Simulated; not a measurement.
In doubt: masses and optical values from hybrid runs of this build are listed as unsure (in some of the runs), which bears on the screening that GW takes from such a start.

Consider GeSb2Te4 (R3m).

It takes space group R3m (No. 160, trigonal). The conventional cell has a = 4.309 Å, b = 4.309 Å, c = 41.691 Å, α = 90.00°, β = 90.00°, γ = 120.00°. Nearest to Ge lie 6 Te at 2.86 to 3.32 Å. Nearest to Sb lie 6 Te at 3.02 to 3.21 Å. Sb has 6 Te at 3.03 to 3.16 Å nearest. Nearest to Te lie 3 Ge at 2.86 Å. Te has 3 Sb at 3.02 Å nearest. Nearest to Te lie 6 Sb at 3.16 to 3.21 Å. Farther neighbours and most contacts between anions are not listed.

```xyz
7
Lattice="2.1547 1.2440 13.8971 -2.1547 1.2440 13.8971 0.0000 -2.4881 13.8971" Properties=species:S:1:pos:R:3 pbc="T T T"
Ge    0.0000    0.0000   23.7831
Sb    0.0000    0.0000   17.7825
Sb    0.0000    0.0000   41.6074
Te    0.0000    0.0000   36.2618
Te    0.0000    0.0000    5.5935
Te    0.0000    0.0000   29.6579
Te    0.0000    0.0000   12.0788
```

The cell and positions are those that the Materials Project relaxed with its own functionals (PBE, PBE+U or r2SCAN), kept fixed. Spin-orbit coupling is left out unless a run names it.

Gaps computed with an electronic-structure code without a self-energy: HSE06 0.39 eV.

Question: What gap should G0W0 on HSE06 give (4×4×4 mesh, 477 empty bands, screening to 96 eV, PAW set soft_1 files)?

About 0.37 eV: on its mesh the run moves the gap from 0.46 eV by −0.02 eV, and the mesh misses the edges by 0.07 eV. Bands and cutoff are finite, so the gap is not at the basis limit. The miss can reach some tenths of an eV and take either sign; the mesh is an error of its own. The RPA ε∞ on this mesh reaches over 25; with a narrow direct gap a coarse mesh can overstate it, and the correction is then too small. The many-body steps are scalar-relativistic: spin-orbit coupling is not in them.

Wall times of the underlying runs (HSE06, GeSb2Te4, 7 atoms, k-mesh 4×4×4, cutoff 420 eV), all on 1 × NVIDIA H100 80GB HBM3 (shared by up to 6 runs) with 2 threads of AMD EPYC 7R13 (Zen 3), shared host:

| run | empty bands | screening cutoff | frequencies | wall time |
| --- | --- | --- | --- | --- |
| SCF and bands | – | – | – | 88 s |
| G0W0 | 477 | 96 eV | contour deformation | 4.2 min |

[Paths, hosts, dates, memory and timing lines, banners, echoed tables and standing remarks are left out of the program output.]

[Logs are printed without paths, hosts, clocks, repeated set-up lines and the standing remarks that a program may print on its own settings, such as how far it seeks lower states.]

[Runs of the session that timed out or met a known fault of the program may be left out.]

[Cells called generated may have been cut or substituted from an entry of the Crystallography Open Database or the Materials Project.]

[Hosts, paths, dates, database ids (printed as entryN), source tags and the programs' standing remarks are cut or masked in the printed files.]
